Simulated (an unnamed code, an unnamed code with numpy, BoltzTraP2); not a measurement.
**What limits the mobility in KCl**

Wanted: Fröhlich constants, polaron energies and a first estimate of mobilities in KCl. The cell was relaxed beforehand at this level; its volume lies 15.0 % under that of the starting entry.

Program: the unnamed code. Level of theory: DFT LDA, scalar-relativistic, plane waves, PAW. Results are calculated unless marked as measured.

Most raw output is cut from this account.

## Step 1: The starting structure

It takes space group Pm-3m (No. 221, cubic). The conventional cell has a = 3.637 Å, b = 3.637 Å, c = 3.637 Å, α = 90.00°, β = 90.00°, γ = 90.00°. K has 8 Cl at 3.15 Å nearest. Cl has 8 K at 3.15 Å nearest. Farther neighbours and most contacts between anions are not listed.

## Step 2: Tight relaxation

The runs that follow take small differences, which need a base closer to rest than an ordinary relaxation gives.

input.yaml

```yaml
crystal:
  lattice:
    - [3.6365785285, 0.0, 0.0]
    - [0.0, 3.6365785285, 0.0]
    - [0.0, 0.0, 3.6365785285]
  atoms:
    - { symbol: K, position: [0.0, 0.0, 0.0] }
    - { symbol: Cl, position: [0.5, 0.5, 0.5] }
kpoints:
  mp_grid: { grid: [6, 6, 6] }
hamiltonian:
  xc: lda
scf:
  occupations: { method: fixed }
output:
  forces: true
  stress: true
  eigenvalues: true
relax:
  adjacent_minimum: "off"
  f_tol: 0.001
  max_steps: 60
  cell: { stress_tol: 0.01 }
```

Run with:

```sh
dft run input.yaml --threads 2 --pin off --max-ram 5120MiB --backend cpu --events-out ev --progress --plain --runs-dir out
```

The job ended after 2 s (2 threads of Arm Neoverse V1, shared host; peak memory 0.27 GiB; 3.3 s of CPU time).

Little changed from the start: no atom moved by 0.005 Å and no cell edge by 0.1 %.

A gap read on the k-mesh alone can miss the band edges.

Numbers from this step:

- free energy: -2544.2309 eV
- pressure: -0.003500 GPa
- energy per atom: -1272.1155 eV
- volume per atom: 24.04 Å³
- VBM k: 0, -0.5, -0.5
- CBM k: 0, 0, 0
- gap on the ground-state mesh: 5.119 eV
- direct gap on the ground-state mesh: 5.358 eV

## Step 3: Curvature at the band edges

The curvature is taken from levels at small steps around each extremum, in 13 directions and at two step lengths.

input.yaml

```yaml
crystal:
  lattice:
    - [3.6362932794, 0.0, 0.0]
    - [0.0, 3.6362932794, 0.0]
    - [0.0, 0.0, 3.6362932794]
  atoms:
    - { symbol: K, position: [0.0, 0.0, 0.0] }
    - { symbol: Cl, position: [0.5, 0.5, 0.5] }
kpoints:
  mp_grid: { grid: [6, 6, 6] }
hamiltonian:
  xc: lda
scf:
  occupations: { method: gaussian, width: 0.01 }
  n_extra_bands: 8
output:
  eigenvalues: true
  eigenstates:
    kpoints:
      - [0.0, 0.0, 0.0]
      - [0.004629872, 0.0, 0.0]
      - [0.0, 0.004629872, 0.0]
      - [0.0, 0.0, 0.004629872]
      - [0.003273814, 0.003273814, 0.0]
      - [0.003273814, -0.003273814, 0.0]
      - [0.003273814, 0.0, 0.003273814]
      - [0.003273814, 0.0, -0.003273814]
      [... 204 more points cut here ...]
checkpoint:
  read: start.run
  write: ck
  compress: false
  write_wavefunctions: false
  write_every: 100000
```

Run time: 3.1 s. Hardware: 2 threads; peak memory 0.31 GiB.

This step gave:

```yaml
gap: 5.119 eV
least_direct_gap_at_the_extrema: 5.358 eV
```

Principal masses from central differences at 0.008 and 0.03 1/Å; none where several bands meet, where no mass tensor could be fitted or where the gap at the point is too small for a parabola. Band extrema:

```csv
band,point,k1,k2,k3,valleys in the zone,degeneracy,E - E_VBM (eV),direct gap there (eV),m1 (m_e),m2 (m_e),m3 (m_e),DOS mass of one valley (m_e),conductivity mass (m_e),non-parabolicity (1/eV)
conduction,Γ,0,0,0,1,1,5.119,5.358,0.368,0.368,0.368,0.368,0.368,-
conduction,M,0,-0.5,-0.5,3,1,5.875,5.875,0.526,0.578,0.578,0.56,0.559,-
valence,M,0,-0.5,-0.5,3,1,0,5.875,0.479,3.42,3.42,1.77,1.12,-
valence,Γ,0,0,0,1,3,-0.2385,5.358,-,-,-,-,-,-
```

The refined gap is 5.119 eV, within a few meV of the value on the ground-state mesh.

## Step 4: Deformation potentials

Levels of different cells share no zero. Differences between bands need none; single edges are taken against the potential at the nuclei and a deep semicore band.

This step: DFT LDA, scalar-relativistic, plane waves, PAW (unnamed code with numpy post-processing).

This step gave:

* bulk modulus: 28.9 GPa
* conduction volume potential: -4.119 eV, from the deepest semicore band
* valence volume potential: 1.236 eV, from the deepest semicore band
* C11: 62.8 GPa
* C12: 12 GPa
* C44: 11.5 GPa
* volume deformation potential of the gap: -5.354 eV, dE_gap/dlnV
* pressure coefficient of the gap: 185 meV/GPa

Central differences at +-0.005; hydro per unit volume strain; trig: xy = yz = xz; mean over a degenerate set; potential at the nuclei: smooth potential under a Gaussian of 0.2 Å, mean over atoms; neither reference gives absolute potentials. Deformation, by row:

```csv
strain,band,point,kx (Å⁻¹),ky (Å⁻¹),kz (Å⁻¹),"dE/d(strain), from the electrostatic potential at the nuclei (eV)",the same from the deepest semicore band (eV),lowest branch less the mean (eV),highest branch less the mean (eV)
hydro,conduction,Γ,0,0,0,-4.877,-4.119,-,-
hydro,valence,M,0,-0.864,-0.864,0.477,1.236,-,-
zz,conduction,Γ,0,0,0,-4.881,-4.115,-,-
zz,valence,M,0,-0.864,-0.864,2.231,2.997,-,-
zz,valence,M,-0.864,-0.864,0,-3.054,-2.288,-,-
trig,conduction,Γ,0,0,0,0.011,0.011,-,-
trig,valence,M,0,-0.864,-0.864,0.001,0,-,-
```

One per cent more volume, by uniform scaling, moves the gap of 5.12 eV by -54 meV.

## Step 5: Linear response at Γ

The response to fields and displacements at Γ gives ε∞, the Born charges and the optical modes.

This step: DFT LDA, scalar-relativistic, plane waves, PAW (unnamed code).

input.yaml, the sections that differ from step 3:

```yaml
scf:
  occupations: { method: fixed }
output:
  eigenvalues: true
phonons:
  method: dfpt
  dielectric: true
  rigid_motions: translations
# crystal, kpoints, hamiltonian: as in step 3
# checkpoint: removed
```

The job ended after 8.2 s (2 threads; peak memory 0.38 GiB; 16 s of CPU time).

This step gave:

```yaml
gamma_frequencies: 0, 0, 0, 136.0, 136.0, 136.0 cm⁻¹ (negative: imaginary), no LO-TO term
point_group: m-3m
```

ε∞:

```
2.82 0.00 0.00
0.00 2.82 0.00
0.00 0.00 2.82
```

ε₀ (ions relaxed, fixed cell):

```
6.98 0.00 0.00
0.00 6.98 0.00
0.00 0.00 6.98
```

Born charge (rows field, columns displacement) (e), principal values of the symmetric part by kind of site:

```csv
atom,atoms with these values,low,middle,high,mean
K1,1,1.18,1.18,1.18,1.18
Cl2,1,-1.18,-1.18,-1.18,-1.18
```

In full for K1:

```
1.18 0.00 0.00
0.00 1.18 0.00
0.00 0.00 1.18
```

Transverse modes. Lines of the infrared spectrum (strongest = 100):

```csv
position (cm⁻¹),label,"IR intensity ((D/A)^2/amu), degenerate modes summed, relative"
136,T1u,100
```

No LO-TO term; unit eigenvectors of the mass-weighted matrix. The modes at Γ (shares of kinetic energy by element, %):

```csv
mode,frequency (cm⁻¹),symmetry,K %,Cl %
1,0.0,T1u,52,48
2,0.0,T1u,52,48
3,0.0,T1u,52,48
4,136.0,T1u,48,52
5,136.0,T1u,48,52
6,136.0,T1u,48,52
```

Displacements in mode 5 (136.0 cm⁻¹), the largest set to 1:
```
K1   0.00  0.00 -0.91
Cl2  0.00  0.00  1.00
```

The ions raise the dielectric constant from 2.82 to 6.98, as means over the axes. At Γ itself the modes leave out the LO-TO term; with it the longitudinal polar modes lie above their transverse partners.

## Step 6: Polaron and mobility models

The masses and dielectric data now enter closed formulas: Feynman's polaron for polar coupling, and, with the potentials and the stiffness, relaxation times for acoustic, polar and impurity scattering.

This step: DFT LDA, scalar-relativistic, plane waves, PAW (unnamed code with numpy post-processing).

Numbers from this step:

```yaml
electron_hydrogenic_level: 103 meV, effective-mass donor or acceptor, conductivity mass and static constant
electron_bohr_radius: 10 Å
```

Parabolic valleys; elastic rates added, polar scattering with in-scattering (Rode's ladder). Electrons at 300 K, model:

```csv
n = N_ionised (cm^-3),mobility (cm²/Vs),|S| (uV/K),conductivity (S/cm),power factor (uW/cm K²)
1.00e15,38,946,0.00609,0.00545
1.00e16,37.8,748,0.0605,0.0339
1.00e17,36.4,554,0.583,0.179
1.00e18,32.9,366,5.28,0.707
1.00e19,31,189,49.7,1.77
1.00e20,35.5,60,569,2.04
```

Isotropic Froehlich model, one effective LO mode; binding, v, w, mass and radius near 0 K, while the mobility takes v and w at 300 K. Polarons, by row:

```csv
carrier,Froehlich alpha,alpha hw (meV),Feynman binding energy (meV),v,w,model mass v²/w² (band masses),radius (Å),Hellwarth mobility at 300 K (cm²/Vs)
electron,2.9,76.8,80.5,3.36,2.52,1.78,28.2,20
hole,6.36,169,192,5.07,1.72,8.7,7.36,1.19
```

300 K, model. The mobility, electron, mobility by carriers:

```csv
carriers (cm^-3),"mobility, electron, mobility (cm²/Vs)"
1.0e15,38
1.0e16,37.8
1.0e17,36.4
1.0e18,32.9
1.0e19,31
1.0e20,35.5
```

Models at n = N_ionised = 1e16 cm^-3; no intervalley or optical deformation scattering. Electron mobility against temperature; values in cm²/Vs:

```csv
temperature (K),Hellwarth polaron,acoustic,polar optical,impurity,total
100,86.1,11700,442,5390,350
150,40,6390,131,8490,121
200,28.1,4150,70.4,11900,67.3
300,20,2260,38.8,19300,37.8
400,16.9,1470,29.4,27500,28.6
500,15.2,1050,25,36300,24.2
700,13.1,634,20.4,55500,19.5
```

Models at n = N_ionised = 1e16 cm^-3; no intervalley or optical deformation scattering. Table of hole mobility, Hellwarth polaron by temperature:

```csv
temperature (K),"hole mobility, Hellwarth polaron (cm²/Vs)"
100,5.29
150,2.17
200,1.5
300,1.19
400,1.13
500,1.11
700,1.09
```

Formulas: α = (e²/4πε₀ħ)(1/ε∞ − 1/ε₀)√(m/2ħω) with the density-of-states mass of one valley; Feynman's variational v and w at temperature (Ōsaka), with Hellwarth's mobility on the conductivity mass; acoustic rate ∝ D² kT g(E)/C; Brooks–Herring impurities; elastic rates added at each energy, and the polar term solved with its in-scattering on Rode's ladder of energies E ± ħω; hydrogenic level 13.6 eV · m/ε₀² on the conductivity mass. The relaxation-time rows were computed again from the same inputs, since a first pass had left out the in-scattering and read low.

The models took:

| Item | Value |
| --- | --- |
| masses from | DFT LDA, scalar-relativistic, plane waves, PAW  |
| coupling from | DFT LDA, scalar-relativistic, plane waves, PAW  |
| ε∞ | 2.825  |
| ε static | 6.982  |
| LO energy | 26.52 meV, effective (Hellwarth-Biaggio B) |
| longitudinal modulus | 51.6 GPa |
| potential reference | deepest semicore band  |
| electron DOS mass | 0.368 m_e, one valley and band |
| electron conductivity mass | 0.368 m_e |
| electron valleys or bands | 1  |
| electron deformation potential | 4.12 eV (0.5 at least) |
| hole DOS mass | 1.77 m_e, one valley and band |
| hole conductivity mass | 1.12 m_e |
| hole valleys or bands | 3  |

## Step 7: What came out

```
electron polaron                           : α = 2.9, binding 80.5 meV, Hellwarth mobility (polar modes) 20 cm²/Vs at 300 K
hole polaron                               : α = 6.36, binding 192 meV, Hellwarth mobility (polar modes) 1.19 cm²/Vs at 300 K
electron mobility, model, 300 K, 1e17 cm⁻³ : 36.4 cm²/Vs
electron hydrogenic level                  : 103 meV, effective-mass donor or acceptor, conductivity mass and static constant
electron bohr radius                       : 10 Å
```

The relaxation-time mobilities include in-scattering, computed again from the inputs after a first pass without it. The electron couples with intermediate strength, and forms a large polaron of raised mass. The hole couples strongly (α over 6): the continuum model fails near the lattice spacing, and a small polaron is likely. No relaxation-time mobility is given for the hole: its polar coupling is too strong for a scattering picture. The continuum model cannot tell whether a carrier traps itself on a few atoms, as holes do in many halides and oxides. Two models stand side by side: the polaron model dresses the carrier and counts polar modes alone, while the relaxation-time model keeps the bare mass and adds acoustic and impurity scattering, so their mobilities need not agree. Hellwarth's formula also reads low where kT is well under the phonon energy, by about 3kT/2ħω. For electrons at 300 K and 1e16 cm⁻³ the polar optical scattering limits the model's mobility. These are closed-form models on parabolic, isotropic bands, good for trends. They leave out intervalley, optical deformation and piezoelectric scattering, so where polar coupling is weak the mobilities can be several times too high, for holes up to ten times. Semilocal functionals usually give gaps that are too small, and light masses that are too light along with them.

[Launcher and loader lines and one remark on files are left out of these logs.]

[Logs are printed without paths, hosts, clocks, repeated set-up lines and the standing remarks that a program may print on its own settings, such as how far it seeks lower states.]

[Hosts, paths, dates, database ids (printed as entryN), source tags and the programs' standing remarks are cut or masked in the printed files.]
